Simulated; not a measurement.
# B_C in SiC (P6_3mc), charge −1

One charge state (−1) of a substitutional impurity in SiC (P6_3mc), run in a cell of 108 host atoms with 1 C taken out and 1 B put in.

Main program and level: unnamed code; plane-wave PAW DFT, r2SCAN and HSE06; relaxation and single points of a defect supercell at fixed charge in a uniform background.

This is a report of a sequence of runs, with most program output left out.

In doubt: a hybrid run on one k-point (steps 3, 4), which bears on gaps, levels and energies.

## 1. The structure

The cell holds 108 atoms: 54 Si, 53 C and 1 B. Cell: a = 9.236 Å, b = 9.236 Å, c = 15.108 Å, α = 90.0°, β = 90.0°, γ = 120.0°. It derives from SiC (space group P6_3mc). Nearest the centre at fractional (0.556, 0.444, 0.542): B59 at 0.00 Å, Si89 at 1.89 Å, Si53 at 1.89 Å, Si101 at 1.89 Å, Si51 at 1.89 Å, C23 at 3.08 Å, C47 at 3.08 Å, C11 at 3.08 Å. The cell carries charge −1.

Known beforehand: the electronic dielectric constant, (7.09, 7.09, 7.35), and the static one, (10.43, 10.43, 10.95), computed on the host (DFPT, PBEsol, on the r2SCAN cell), and a cell off the functional's own equilibrium shifts the ionic part.

The cell's shortest repeat is 9.2 Å.

## 2. Relaxation, r2SCAN

Random displacements of about 0.05 Å break the site symmetry at the start, so that the relaxation can reach a distorted minimum if there is one. Forces are taken at one point at (¼, ¼, ¼). The cell holds 1 electron more than the neutral one, with a uniform background that keeps it neutral on the whole.

The input, qm1.relax/input.yaml:

```yaml
crystal:
  lattice:
    - [3.07866498, 0.0, 0.0]
    - [-1.53933249, 2.66620208, 0.0]
    - [0.0, 0.0, 15.1078644]
  atoms:
    - { symbol: Si, position: [0.333333, 0.666667, 0.832985] }
    - { symbol: Si, position: [0.666667, 0.333333, 0.332985] }
    - { symbol: Si, position: [0.666667, 0.333333, 0.666501] }
    - { symbol: Si, position: [0.333333, 0.666667, 0.166501] }
    - { symbol: Si, position: [0.0, 0.0, 0.499722] }
    - { symbol: Si, position: [0.0, 0.0, 0.999722] }
    - { symbol: C, position: [0.0, 0.0, 0.874367] }
    - { symbol: C, position: [0.0, 0.0, 0.374367] }
    - { symbol: C, position: [0.333333, 0.666667, 0.707997] }
    - { symbol: C, position: [0.666667, 0.333333, 0.207997] }
    - { symbol: C, position: [0.666667, 0.333333, 0.541528] }
    - { symbol: C, position: [0.333333, 0.666667, 0.041528] }
  supercell: [3, 3, 1]
  defects: [{ substitution: { at: 58, symbol: B } }]
total_charge: -1
basis:
  ecutwfc: 500
  xc_grid: 2
hamiltonian:
  xc: r2scan
  pseudopotentials: { kind: paw, paw: { folder: soft_1 } }
kpoints:
  mp_grid: { grid: [1, 1, 1], shift: [0.25, 0.25, 0.25] }
scf:
  occupations: { method: fixed }
  max_iter: 80
output:
  forces: true
  charged_corrections:
    epsilon: [7.09, 7.09, 7.35]
    static_epsilon: [10.43, 10.43, 10.95]
    defect_position: [0.555556, 0.444444, 0.541529]
relax:
  f_tol: 0.02
  max_steps: 60
  random_displacement: { amplitude: 0.05, seed: 108 }
checkpoint:
  write: "../qm1.relax.run"
  compress: false
  write_wavefunctions: true
  write_every: 100000
```

Launch:

```sh
> dft run input.yaml --threads 8 --pin off --max-ram 18841MiB --backend cpu --events-out ev --progress --plain --runs-dir out
```

It took 1.7 min on 8 threads of Arm Neoverse V1, shared host; peak memory 3.1 GiB; 13 min of CPU time.

Step by step:

```tsv
step	energy less that of the first step (eV)	largest force component (eV/Å)
1	0.0000	2.1939
2	-2.5620	1.0283
3	-3.3566	0.1008
4	-3.3582	0.1186
5	-3.3598	0.0092
6	-3.3598	0.0092
```

The atoms that moved most (Å, from the sites as typed, ahead of the random displacement):

```tsv
atom	dx	dy	dz	length
C45	0.003	-0.016	0.029	0.034
C104	-0.009	0.024	-0.022	0.033
C93	0.015	0.005	0.029	0.033
C56	-0.024	-0.004	-0.022	0.033
C57	-0.009	0.005	0.030	0.031
C92	0.007	-0.004	-0.022	0.024
C71	-0.011	0.021	-0.002	0.024
C23	-0.023	-0.001	-0.002	0.023
```

The largest force component ends at 0.0092 eV/Å, within the tolerance of 0.02 eV/Å. The energy fell by 3.36 eV, counted from the randomly displaced start.

Neighbours of B59 at the end:

```tsv
atom	distance (Å)
Si89	1.900
Si101	1.903
Si53	1.903
Si51	1.906
C107	3.097
C11	3.097
C95	3.098
C47	3.098
C71	3.100
C23	3.101
C57	3.108
C93	3.112
C92	3.113
C45	3.113
C104	3.120
C56	3.120
```

## 3. Geometry, HSE06

A change of functional changes the forces, most of all where a carrier localises, so the structure is relaxed again under HSE06.

The input, qm1.hrelax/input.yaml:

```yaml
crystal:
  checkpoint: "../qm1.relax.run"
  host: checkpoint
total_charge: -1
basis:
  ecutwfc: 420
  xc_grid: 2
hamiltonian:
  xc: hse06
  pseudopotentials: { kind: paw, paw: { folder: soft_1 } }
kpoints:
  mp_grid: { grid: [1, 1, 1], shift: [0.25, 0.25, 0.25] }
scf:
  occupations: { method: fixed }
  max_iter: 80
output:
  forces: true
  charged_corrections:
    epsilon: [7.09, 7.09, 7.35]
    static_epsilon: [10.43, 10.43, 10.95]
    defect_position: [0.555556, 0.444444, 0.541529]
relax:
  f_tol: 0.03
  max_steps: 40
  escape_saddle: false
checkpoint:
  write: "../qm1.hrelax.run"
  compress: false
  write_wavefunctions: true
  write_every: 100000
```

Wall time 7.1 min (8 threads); peak memory 3.5 GiB.

Hardly anything moved in the relaxation; the energy changed by under 0.2 meV an atom.

The largest force component ends at 0.0250 eV/Å, within the tolerance of 0.03 eV/Å. The energy fell by 0.00 eV.

Neighbours of B59 at the end:

```tsv
atom	distance (Å)
Si89	1.901
Si101	1.904
Si53	1.904
Si51	1.908
C107	3.097
C11	3.097
C95	3.098
C47	3.098
C71	3.100
C23	3.100
C57	3.109
C93	3.113
C92	3.113
C45	3.114
C104	3.121
C56	3.121
```

## 4. Single point on the relaxed structure

This run also reports how far each state near the gap is spread.

The input, qm1.hybq/input.yaml:

```yaml
crystal:
  checkpoint: "../qm1.hrelax.run"
  host: checkpoint
total_charge: -1
basis:
  ecutwfc: 420
  xc_grid: 2
hamiltonian:
  xc: hse06
  pseudopotentials: { kind: paw, paw: { folder: soft_1 } }
kpoints:
  mp_grid: { grid: [1, 1, 1], shift: [0.25, 0.25, 0.25] }
scf:
  occupations: { method: fixed }
  max_iter: 80
output:
  forces: true
  charged_corrections:
    epsilon: [7.09, 7.09, 7.35]
    static_epsilon: [10.43, 10.43, 10.95]
    defect_position: [0.555556, 0.444444, 0.541529]
  eigenvalues: true
  eigenstates: { localisation: true }
  populations: true
checkpoint:
  read: "../qm1.hrelax.run"
  write: "../qm1.hybq.run"
  compress: false
  write_wavefunctions: false
  write_every: 100000
```

Run time: 2.5 min. Hardware: 8 threads; peak memory 3.8 GiB.

States next to the filling edge at the first k-point, on the run's own zero (eigenstates.tsv). The participation number counts the atoms that a state is spread over, of 108; bands count from 0.

```tsv
spin	band	energy (eV)	occupation	participation	largest share on	share
both	210	8.233	2.00	73.8	C71	0.03
both	211	8.331	2.00	71.5	C81	0.03
both	212	8.452	2.00	71.8	C35	0.03
both	213	8.703	2.00	17.4	B59	0.19
both	214	8.940	2.00	15.4	B59	0.20
both	215	9.014	2.00	13.4	B59	0.21
both	216	12.264	0.00	80.4	Si4	0.02
both	217	12.290	0.00	84.4	Si76	0.02
both	218	12.602	0.00	85.8	Si75	0.02
both	219	12.635	0.00	78.4	Si27	0.03
both	220	12.847	0.00	100.6	Si76	0.01
```

Under HSE06 at one point at (¼, ¼, ¼), the highest filled state is spread over 13 of 108 atoms, and the lowest empty one, 3.25 eV above it, is spread over 80 of 108 atoms.

Valence electrons by atom (Löwdin), nearest atoms first, with the excess over far atoms of the same element, which can also hold differences between inequivalent host sites (the log counts sites from 0):

```tsv
atom	distance from the centre (Å)	electrons	excess
B59	0.00	4.105	-
Si89	1.90	3.062	0.089
Si53	1.90	3.061	0.087
Si101	1.90	3.061	0.087
Si51	1.91	3.066	0.092
C11	3.10	4.956	-0.003
C107	3.10	4.956	-0.003
C95	3.10	4.956	-0.003
```

## 5. Outcome

| Property | Result |
| --- | --- |
| charge | −1 |
| total moment | none, the run has no spin polarisation |
| energy gained in the first finished relaxation of this state as set up | 3.36 eV, from the randomly displaced start |
| largest displacement from the ideal sites (HSE06) | 0.04 Å, counted against the far atoms |
| neighbours of B59 (HSE06) | Si 1.90, Si 1.90, Si 1.90, Si 1.91, C 3.10, C 3.10, C 3.10, C 3.10, C 3.10, C 3.10, C 3.11, C 3.11, C 3.11, C 3.11 Å |
| move of B59 off its site | 0.00 Å |
| highest filled state at the first k-point | spread over 13 of 108 atoms |
| lowest empty state at the first k-point | 3.25 eV above it, spread over 80 of 108 atoms |

What this shows: At charge −1 the cell relaxes by 3.36 eV from its start (a figure that depends in part on that start) in its first finished relaxation; after the last one (HSE06) atoms stand up to 0.04 Å from the ideal sites; at the first k-point the highest filled state is spread over 13 of 108 atoms and the lowest empty one lies 3.25 eV above it. The energy fell by 3.360 eV from the randomly displaced start; against the sites as typed, C45 ends farthest off, by 0.03 Å. Keep in mind: one k-point off the zone centre stands for the whole zone.

[Logs are printed without paths, hosts, clocks, repeated set-up lines and the standing remarks that a program may print on its own settings, such as how far it seeks lower states.]

[Hosts, paths, dates, database ids (printed as entryN), source tags and the programs' standing remarks are cut or masked in the printed files.]

[A defect's name tells the site on which it was built; relaxed atoms can leave that site.]

[For some hosts the program warned that the k-mesh of the response run may be too coarse for force constants and the static dielectric constant; such warnings are not shown here.]
